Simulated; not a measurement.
# TePb (Fm-3m) under uniaxial strain along [110], part 2 of 3

Wanted: the shifts of the zone-centre modes of TePb (Fm-3m) with strain.

DFT PBE, scalar-relativistic, plane waves, PAW; PAW set soft_1.

So far. Step 3 (Tight relaxation): The forces vanish by symmetry and the pressure is 0.004 GPa, within the tolerances set. The cell now holds 35.44 Å³/atom.

In doubt: the program warns that the response may not be converged on this k-mesh (step 4), which bears on the force constants and all frequencies.

**4. Zone-centre response at rest**

The modes at rest are the reference of the series, and the response to a field gives the dielectric tensor and the Born charges.

input.yaml reads:

```yaml
crystal:
  lattice:
    - [0.0, 3.2847099163, 3.2847099163]
    - [3.2847099163, 0.0, 3.2847099163]
    - [3.2847099163, 3.2847099163, 0.0]
  atoms:
    - { symbol: Te, position: [0.5, 0.5, 0.5] }
    - { symbol: Pb, position: [0.0, 0.0, 0.0] }
kpoints:
  mp_grid: { grid: [16, 16, 16] }
hamiltonian:
  xc: pbe
  pseudopotentials: { kind: paw, paw: { folder: soft_1 } }
scf:
  occupations: { method: fixed }
output:
  eigenvalues: true
phonons:
  method: dfpt
  dielectric: true
  rigid_motions: translations
```

Started as:

```bash
> dft run input.yaml --threads 4 --pin off --max-ram 10240MiB --backend cpu --events-out ev --progress --plain --runs-dir out
```

Numbers of over 12 decimals in the logs are rounded to 6 here.

Log:

```text
[...]
Crystal: 2 atoms, lattice volume = 70.880 Å³
Basis set: ecut = 420 eV, 1411 PW (Γ), exchange–correlation on 64×64×64 points (8 copies of the dense FFT grid, shifted against one another)
Bands: 19, of which v1, the nominal top of the filled ones, is band 15 counted from 1 (14 counted from 0)
Symmetry: 48 space group operations
k-points: 349 of 4096 (irreducible under 8 space group operations, time reversal used)
[...]
SCF iter   1: F=—  HF=-18890.144579 eV  |F-HF|=—  |Δ(HF+E_count)|=         —  Δρ=2.59e-2  dr2=1.40e0  ethr=3.10e-3  ⟨swp⟩=5.0  Hψ=28707  notcnv=0  defer=621
[...]
SCF iter   9: F=-18889.700690 eV  HF=-18889.700690 eV  |F-HF|=1.82e-11  |Δ(HF+E_count)|=  1.35e-10  Δρ=1.79e-7  dr2=1.64e-11  ethr=1.00e-12  ⟨swp⟩=10.5  Hψ=47820  notcnv=0
SCF 1 converged in 9 iterations: F = -18889.700690 eV  dr2 = 1.64e-11
[...]
DFPT response loops at Γ: preconditioner auto → none (the input reference at scf.mixing.eps_inf says where Resta's filter doesn't serve); β = 0.50; Broyden in place of MSR1
── the response to a field inside a basis, on 16×16×16 k-points: an SCF that follows is theirs, and a resumed run solves both again ──
Bands: 16, of which v1, the nominal top of the filled ones, is band 15 counted from 1 (14 counted from 0)
k-points: 408 of 4096 (irreducible under 12 space group operations)
[...]
Eigensolver: Dense (408 Hₖ)
SCF iter   1: F=—  HF=-18889.688062 eV  |F-HF|=—  |Δ(HF+E_count)|=         —  Δρ=9.66e-5  dr2=1.99e-6  ethr=1.00e-1
[...]
SCF iter   4: F=-18889.688066 eV  HF=-18889.688066 eV  |F-HF|=1.10e-9  |Δ(HF+E_count)|=   3.94e-8  Δρ=1.91e-6  dr2=5.19e-9  ethr=3.62e-10
SCF 1 converged in 4 iterations: F = -18889.688066 eV  dr2 = 5.19e-9
[...]
WARN: field response: ε∞ stands inside a basis, on 16×16×16 points; the force constants stand on the 16×16×16 k-mesh, whose period is 13.58 times the interband length at k = (0.0000, 0.0000, -0.5000), direct gap 0.834 eV, under 14: take them and everything formed from them as unconverged, and compare with a denser kpoints.mp_grid
SCF converged after 9 iterations
Free energy (F): -18889.700690 eV
[...]
Internal energy: -18889.700690 eV  (E = F + TS)
E sigma→0 (E₀):  -18889.700690 eV
Fermi energy:    8.000306 eV
[...]
--- Band table (eV; the first three rows and the last of 349) ---
  k-point 0: bands = [... 11 lower, 2.2884, 6.8452, 6.8452, 6.8452, 12.0309, 12.0309, 12.0309, 13.9378]
  k-point 1: bands = [... 11 lower, 2.1910, 6.8544, 6.8544, 6.8982, 11.8041, 11.8715, 11.8715, 13.8669]
  k-point 2: bands = [... 11 lower, 1.9206, 6.8826, 6.8826, 7.0377, 11.2936, 11.4810, 11.4810, 13.7824]
  k-point 348: bands = [... 11 lower, 0.1956, 4.5647, 4.5647, 7.7243, 9.7323, 13.2122, 13.2122, 14.7627]
--- Phonons (Γ-DFPT): 2 representative perturbations + reference, on 349 of 4096 k-points (Σ response iterations 6) ---
  k mesh reduced under 8 symmetry operations, with k and −k counted as one. Each operation leaves every solved perturbation unchanged. A smaller set is not considered because the run solves the response to a homogeneous field
  ASR residual: 3.968e-4 → 0.000e0 eV/Å²; symmetrization residual: 3.860e-6 eV/Å²
  ASR residual per site (eV/Å²): 3.97e-4 7.58e-5
  Γ frequencies (cm⁻¹): 0.00 0.00 0.00 25.36 25.36 25.36
  ε∞ (high-frequency dielectric tensor):
       26.307143     0.000000    -0.000000
        0.000000    26.307143    -0.000000
       -0.000000    -0.000000    26.307143
  ε⁰ (static dielectric tensor: ions relaxed, cell fixed):
      476.126229    -0.000000     0.000000
       -0.000000   476.126229     0.000000
        0.000000     0.000000   476.126229
  ε⁰ − ε∞ (ionic part):
      449.819087    -0.000000     0.000000
       -0.000000   449.819087     0.000000
        0.000000     0.000000   449.819087
  softest optical mode at Γ: 25.36 cm⁻¹; the repairs (sum rule, projections) moved no ω² at Γ by more than (0.95 cm⁻¹)²
  Born effective charges Z* (e; rows j = field, columns β = displacement):
    site 0:
        -5.73717   -0.00000   -0.00000
         0.00000   -5.73717    0.00000
         0.00000   -0.00000   -5.73717
    site 1:
         5.73717    0.00000    0.00000
        -0.00000    5.73717   -0.00000
        -0.00000    0.00000    5.73717
  Z* charge neutrality: 6.876e-3 e pre-enforcement
  solved inside a basis spanned on kpoints, on 16×16×16 k-points, its susceptibility summed on 20×20×20: ε∞ is read to err by 1.1e-1, Z* by 2.6e-2 e (field_mesh: kpoints solves on kpoints); Z* is corrected for what the basis lacks
  optical modes at Γ without the LO–TO term, one row a degenerate level:
      ω (cm⁻¹)  modes    IR ((D/Å)²/amu)
         25.36      3            28.8485
  optical modes at Γ + LO–TO along q̂ = [1.0000, 0.0000, 0.0000]:
      ω (cm⁻¹)  modes    IR ((D/Å)²/amu)
         25.36      2            19.2324
        107.90      1             9.6162
  optical modes at Γ + LO–TO along q̂ = [0.0000, 1.0000, 0.0000]:
      ω (cm⁻¹)  modes    IR ((D/Å)²/amu)
         25.36      2            19.2324
        107.90      1             9.6162
  optical modes at Γ + LO–TO along q̂ = [0.0000, 0.0000, 1.0000]:
      ω (cm⁻¹)  modes    IR ((D/Å)²/amu)
         25.36      2            19.2324
        107.90      1             9.6162
```

It took 1.8 min on 4 threads of Arm Neoverse V2, shared host; peak memory 2 GiB.

This step gave:

- sum-rule residual before enforcement: 3.97e-4 eV/Å²
- miss of the charge sum rule: 0.006876 e
- estimated error of the dielectric tensor: 0.1083
- estimated error of the Born charges: 0.02613 e
- point group: m-3m
- highest optical mode at the zone centre (no LO-TO term): 25.36 cm⁻¹
- lowest optical zone-centre mode: 25.36 cm⁻¹
- mean high-frequency dielectric constant: 26.31
- largest Born charge (third of the trace): -5.737 e
- mean static dielectric constant: 476.1
- top of the zone-centre spectrum with the field: 107.9 cm⁻¹

Without the LO-TO term. Patterns of degenerate modes are one choice out of their space. Modes at Γ, with each element's share of the kinetic energy:

| mode | frequency (cm⁻¹) | symmetry | Te % | Pb % |
| --- | --- | --- | --- | --- |
| 1 | 0.0 | acoustic | 38 | 62 |
| 2 | 0.0 | acoustic | 38 | 62 |
| 3 | 0.0 | acoustic | 38 | 62 |
| 4 | 25.4 | T1u | 62 | 38 |
| 5 | 25.4 | T1u | 62 | 38 |
| 6 | 25.4 | T1u | 62 | 38 |

Displacements in mode 5 (25.4 cm⁻¹), the largest set to 1:
```
Te1  0.00  0.00  1.00
Pb2  0.00  0.00 -0.62
```

Optical modes at the zone centre, without and with the macroscopic field of the longitudinal modes; each column is sorted by frequency, so a row need not hold one and the same mode. Modes with and without the field, by row:

```csv
rank among optical modes,no field (cm⁻¹),"q along (1, 0, 0) (cm⁻¹)"
1,25.4,25.4
2,25.4,25.4
3,25.4,107.9
```

Born charge (rows field, columns displacement) (e), principal values of the symmetric part by kind of site:

```
atom  atoms with these values    low  middle   high   mean
 Te1                        1  -5.74   -5.74  -5.74  -5.74
 Pb2                        1   5.74    5.74   5.74   5.74
```

In full for Pb2:

```
5.74 0.00 0.00
0.00 5.74 0.00
0.00 0.00 5.74
```

High-frequency dielectric tensor:

```
26.31  0.00  0.00
 0.00 26.31  0.00
 0.00  0.00 26.31
```

Static dielectric tensor (ions relaxed, fixed cell):

```
476.1   0.0   0.0
  0.0 476.1   0.0
  0.0   0.0 476.1
```

Transverse modes. Infrared lines, with heights relative to the strongest:

| position (cm⁻¹) | label | relative intensity |
| --- | --- | --- |
| 25 | T1u | 100 |

Before it was imposed, the acoustic sum rule was missed by 4.0e-4 eV/Å² and the charge sum rule by 0.0069 e. Small misses are needed for a sound result but don't prove that mesh and cutoff are converged. The lowest optical mode is real, 25.4 cm⁻¹.

The log warns of the k mesh: “the force constants stand on the 16×16×16 k-mesh, whose period is 13.58 times the interband length at k = (0.0000, 0.0000, -0.5000), direct gap 0.834 eV, under 14: take them and everything formed from them as unconverged”. So the frequencies of this run count as unconverged too.

**5. A member of the series: uniaxial strain of +4 % along [110]**

The cell takes a uniaxial strain of +4 % along [110]. The strained length and the angles are held, while the rest of the cell and the atoms relax.

input.yaml reads:

```yaml
crystal:
  lattice:
    - [0.0935164661, 3.3225818469, 3.2819408964]
    - [3.3225818469, 0.0935164661, 3.2819408964]
    - [3.4160983131, 3.4160983131, 0.0]
  atoms:
    - { symbol: Te, position: [0.5, 0.5, 0.5] }
    - { symbol: Pb, position: [0.0, 0.0, 0.0] }
  conventional_axes: [[0, 0, 1], [1, -1, 0], [1, 1, -1]]
kpoints:
  mp_grid: { grid: [16, 16, 16] }
hamiltonian:
  xc: pbe
  pseudopotentials: { kind: paw, paw: { folder: soft_1 } }
scf:
  occupations: { method: gaussian, width: 0.02 }
output:
  forces: true
  stress: true
  eigenvalues: true
relax:
  adjacent_minimum: "off"
  f_tol: 0.001
  max_steps: 60
  cell: { stress_tol: 0.01, fix: [a, angles] }
```

Log:

```text
[...]
Crystal: 2 atoms, lattice volume = 72.405 Å³
Basis set: ecut = 420 eV, 1417 PW (Γ), exchange–correlation on 64×64×72 points (8 copies of the dense FFT grid, shifted against one another)
Bands: 19, of which v1, the nominal top of the filled ones, is band 15 counted from 1 (14 counted from 0)
Symmetry: 8 space group operations
[...]
k-points: 621 of 4096
[...]
k-point 620: bands = [... 11 lower, 0.5166, 3.7626, 5.0683, 5.6190, 11.3628, 12.9019, 13.1124, 14.1946]
--- Relaxed structure (3 steps of the walk, 3 accepted, 1 SCFs on fresh bases) ---
[...]
cell:  # Å, volume = 71.9815 Å³
    - [0.102317, 3.313782, 3.280630]
    - [3.313782, 0.102317, 3.280630]
    - [3.416098, 3.416098, 5.2044079144639036e-11]
  atoms:
    - { symbol: Te, position: [0.5, 0.5, 0.500000] }
    - { symbol: Pb, position: [0, 0, 0] }
[key lines of the parts left out:]
SCF converged after 6 iterations
Free energy (F): -18889.685367 eV
Fermi energy:    8.158202 eV
P = ⅓ Tr σ = -0.5818 GPa (-5.818 kbar)
```

It took 42 s on 4 threads; peak memory 0.94 GiB.

The steps of the relaxation:

```csv
step,energy less that of the first step (eV),largest force component (eV/Å),pressure (GPa),volume (Å³)
1,0.0000,0.0000,-0.78,72.40
2,-0.0005,0.0000,-0.58,71.99
3,-0.0005,0.0000,-0.58,71.98
4*,-0.0004,0.0000,-0.58,71.98
```

Relaxation steps marked * repeat the geometry before them on a plane-wave basis chosen anew for their cell, so energy and pressure can jump there.

Forces are held to the 8 operations that the run works with; a distortion that breaks them can't arise in this run.

```csv
"conventional cell, symmetrised",before,after,change
a (Å),4.567,4.542,-0.5 %
b (Å),4.831,4.831,+0.0 %
c (Å),6.564,6.561,-0.0 %
volume (Å³/atom),36.20,35.99,-0.6 %
```

Final coordinates:

```cif
data_structure
_symmetry_space_group_name_H-M 'P 1'
_symmetry_Int_Tables_number 1
_cell_length_a 4.6641
_cell_length_b 4.6641
_cell_length_c 4.8311
_cell_angle_alpha 58.809
_cell_angle_beta 58.809
_cell_angle_gamma 58.271
_cell_volume 71.98
loop_
_atom_site_label
_atom_site_type_symbol
_atom_site_fract_x
_atom_site_fract_y
_atom_site_fract_z
_atom_site_occupancy
Te1 Te 0.50000 0.50000 0.50000 1
Pb2 Pb 0.00000 0.00000 0.00000 1
```

Numbers from this step:

```
pressure          : -0.5818 GPa
gap on the k-mesh : 0.5612 eV
volume per atom   : 35.99 Å³
```

The forces vanish by symmetry.

**6. Modes of this member: uniaxial strain of +4 % along [110]**

The zone-centre modes follow for uniaxial strain of +4 % along [110].

input.yaml, the sections that differ from step 5:

```yaml
crystal:
  lattice:
    - [0.1023166097, 3.3137817034, 3.2806296969]
    - [3.3137817034, 0.1023166097, 3.2806296969]
    - [3.4160983131, 3.4160983131, 1.0e-10]
  atoms:
    - { symbol: Te, position: [0.5, 0.5, 0.5] }
    - { symbol: Pb, position: [0.0, 0.0, 0.0] }
scf:
  occupations: { method: fixed }
output:
  eigenvalues: true
phonons:
  method: dfpt
# kpoints, hamiltonian: as in step 5
# relax: removed
```

Log:

```text
zone centre: on kpoints.mp_grid the ground state, and the responses unless they are solved on pairs of k-points, stand on 1098 of the mesh's 4096 k-points, reduced under 4 symmetry operations, with k and −k counted as one. Each operation leaves every solved displacement unchanged or reverses it
[...]
Crystal: 2 atoms, lattice volume = 71.981 Å³
Basis set: ecut = 420 eV, 1409 PW (Γ), exchange–correlation on 72×72×72 points (8 copies of the dense FFT grid, shifted against one another)
Bands: 19, of which v1, the nominal top of the filled ones, is band 15 counted from 1 (14 counted from 0)
Symmetry: 8 space group operations
k-points: 1098 of 4096 (irreducible under 4 space group operations)
[...]
SCF iter   1: F=—  HF=-18890.152258 eV  |F-HF|=—  |Δ(HF+E_count)|=         —  Δρ=2.62e-2  dr2=1.48e0  ethr=3.10e-3  ⟨swp⟩=4.9  Hψ=89878  notcnv=0  defer=2000
[...]
SCF iter   9: F=-18889.685367 eV  HF=-18889.685367 eV  |F-HF|=0.00e0  |Δ(HF+E_count)|=  2.91e-11  Δρ=1.20e-7  dr2=1.35e-11  ethr=1.00e-12  ⟨swp⟩=11.0  Hψ=149523  notcnv=0
SCF 1 converged in 9 iterations: F = -18889.685367 eV  dr2 = 1.35e-11
[...]
DFPT response loops at Γ: preconditioner auto → Resta (q_TF=auto, 2.358 Å⁻¹)  ε∞=10.3 (no band partly filled); β = 1.00, the filter's whole step (`scf.mixing.beta` (0.50) is not read by the response loops at its default; to damp them type it under 1.00, their step now; it binds the ground state too); Broyden in place of MSR1
SCF converged after 9 iterations
Free energy (F): -18889.685367 eV
[...]
Internal energy: -18889.685367 eV  (E = F + TS)
E sigma→0 (E₀):  -18889.685367 eV
Fermi energy:    7.877603 eV
[...]
--- Band table (eV; the first three rows and the last of 1098) ---
  k-point 0: bands = [... 11 lower, 1.9999, 6.4717, 6.5958, 6.9563, 11.6436, 11.8116, 11.9121, 13.3852]
  k-point 1: bands = [... 11 lower, 1.9025, 6.5182, 6.6225, 6.9622, 11.5132, 11.6169, 11.7335, 13.4317]
  k-point 2: bands = [... 11 lower, 1.6334, 6.5993, 6.7403, 6.9804, 11.1397, 11.1857, 11.3437, 13.5050]
  k-point 1097: bands = [... 11 lower, 0.5167, 3.7626, 5.0683, 5.6190, 11.3628, 12.9019, 13.1124, 14.1946]
[...]
ASR residual: 1.684e-4 → 0.000e0 eV/Å²; symmetrization residual: 2.637e-5 eV/Å²
  ASR residual per site (eV/Å²): 1.68e-4 7.54e-5
  Γ frequencies (cm⁻¹): -35.94 0.00 0.00 0.00 25.69 26.68
  non-analytic LO–TO correction: not included (Born effective charges unavailable; polar crystals: no LO–TO splitting at Γ)
```

Elapsed: 2.2 min, on 4 threads; peak memory 3.7 GiB.

This step gave:

```yaml
sum_rule_residual_before_enforcement: 1.68e-4 eV/Å²
point_group: mmm
highest_optical_mode_at_the_zone_centre_no_lo_to_term: 26.68 cm⁻¹
lowest_optical_zone_centre_mode: -35.94 cm⁻¹
```

Without the LO-TO term. Patterns of degenerate modes are one choice out of their space. The modes at Γ (shares of kinetic energy by element, %) (negative means imaginary):

| mode | frequency (cm⁻¹) | symmetry | Te % | Pb % |
| --- | --- | --- | --- | --- |
| 1 | -35.9 | B2u | 62 | 38 |
| 2 | 0.0 | acoustic | 38 | 62 |
| 3 | 0.0 | acoustic | 38 | 62 |
| 4 | 0.0 | acoustic | 38 | 62 |
| 5 | 25.7 | B1u | 62 | 38 |
| 6 | 26.7 | B3u | 62 | 38 |

Displacements in mode 1 (-35.9 cm⁻¹), the largest set to 1:
```
Te1  1.00  1.00  0.00
Pb2 -0.62 -0.62  0.00
```

Displacements in mode 6 (26.7 cm⁻¹), the largest set to 1:
```
Te1 -1.00  1.00  0.00
Pb2  0.62 -0.62  0.00
```

Without the LO-TO term the lowest optical mode is imaginary, 35.9i cm⁻¹, so the energy falls along it, and the highest lies at 26.7 cm⁻¹.

Between step 4 and this run (strain 4 %) the value for the highest optical mode at the zone centre (no LO-TO term) moves from 25.4 cm⁻¹ to 26.7 cm⁻¹ (+5 %).

**7. A member of the series: uniaxial strain of -4 % along [110]**

The cell takes a uniaxial strain of -4 % along [110]. The strained length and the angles are held, while the rest of the cell and the atoms relax.

input.yaml reads:

```yaml
crystal:
  lattice:
    - [-0.0957436915, 3.249065211, 3.2862091498]
    - [3.249065211, -0.0957436915, 3.2862091498]
    - [3.1533215195, 3.1533215195, 0.0]
  atoms:
    - { symbol: Te, position: [0.5, 0.5, 0.5] }
    - { symbol: Pb, position: [0.0, 0.0, 0.0] }
  conventional_axes: [[0, 0, 1], [1, -1, 0], [1, 1, -1]]
kpoints:
  mp_grid: { grid: [16, 16, 16] }
hamiltonian:
  xc: pbe
  pseudopotentials: { kind: paw, paw: { folder: soft_1 } }
scf:
  occupations: { method: gaussian, width: 0.02 }
output:
  forces: true
  stress: true
  eigenvalues: true
relax:
  adjacent_minimum: "off"
  f_tol: 0.001
  max_steps: 60
  cell: { stress_tol: 0.01, fix: [a, angles] }
```

Log:

```text
[...]
Crystal: 2 atoms, lattice volume = 69.321 Å³
Basis set: ecut = 420 eV, 1363 PW (Γ), exchange–correlation on 64×64×60 points (8 copies of the dense FFT grid, shifted against one another)
Bands: 19, of which v1, the nominal top of the filled ones, is band 15 counted from 1 (14 counted from 0)
Symmetry: 8 space group operations
[...]
k-points: 621 of 4096
[...]
k-point 620: bands = [... 11 lower, 1.0312, 4.0334, 5.3702, 5.9843, 11.7544, 13.5421, 13.7660, 14.6736]
--- Relaxed structure (3 steps of the walk, 3 accepted, 1 SCFs on fresh bases) ---
[...]
cell:  # Å, volume = 69.7541 Å³
    - [-0.106141, 3.259462, 3.286313]
    - [3.259462, -0.106141, 3.286313]
    - [3.153322, 3.153322, 0.0]
  atoms:
    - { symbol: Te, position: [0.500000, 0.500000, 0.500000] }
    - { symbol: Pb, position: [0, 0, 0] }
[key lines of the parts left out:]
SCF converged after 6 iterations
Free energy (F): -18889.684110 eV
Fermi energy:    8.629086 eV
P = ⅓ Tr σ = 0.6216 GPa (6.216 kbar)
```

Run time: 41 s. Hardware: 4 threads; peak memory 0.91 GiB.

(Continued in part 3 of 3.)

[Logs are printed without paths, hosts, clocks, repeated set-up lines and the standing remarks that a program may print on its own settings, such as how far it seeks lower states.]

[Hosts, paths, dates, database ids (printed as entryN), source tags and the programs' standing remarks are cut or masked in the printed files.]
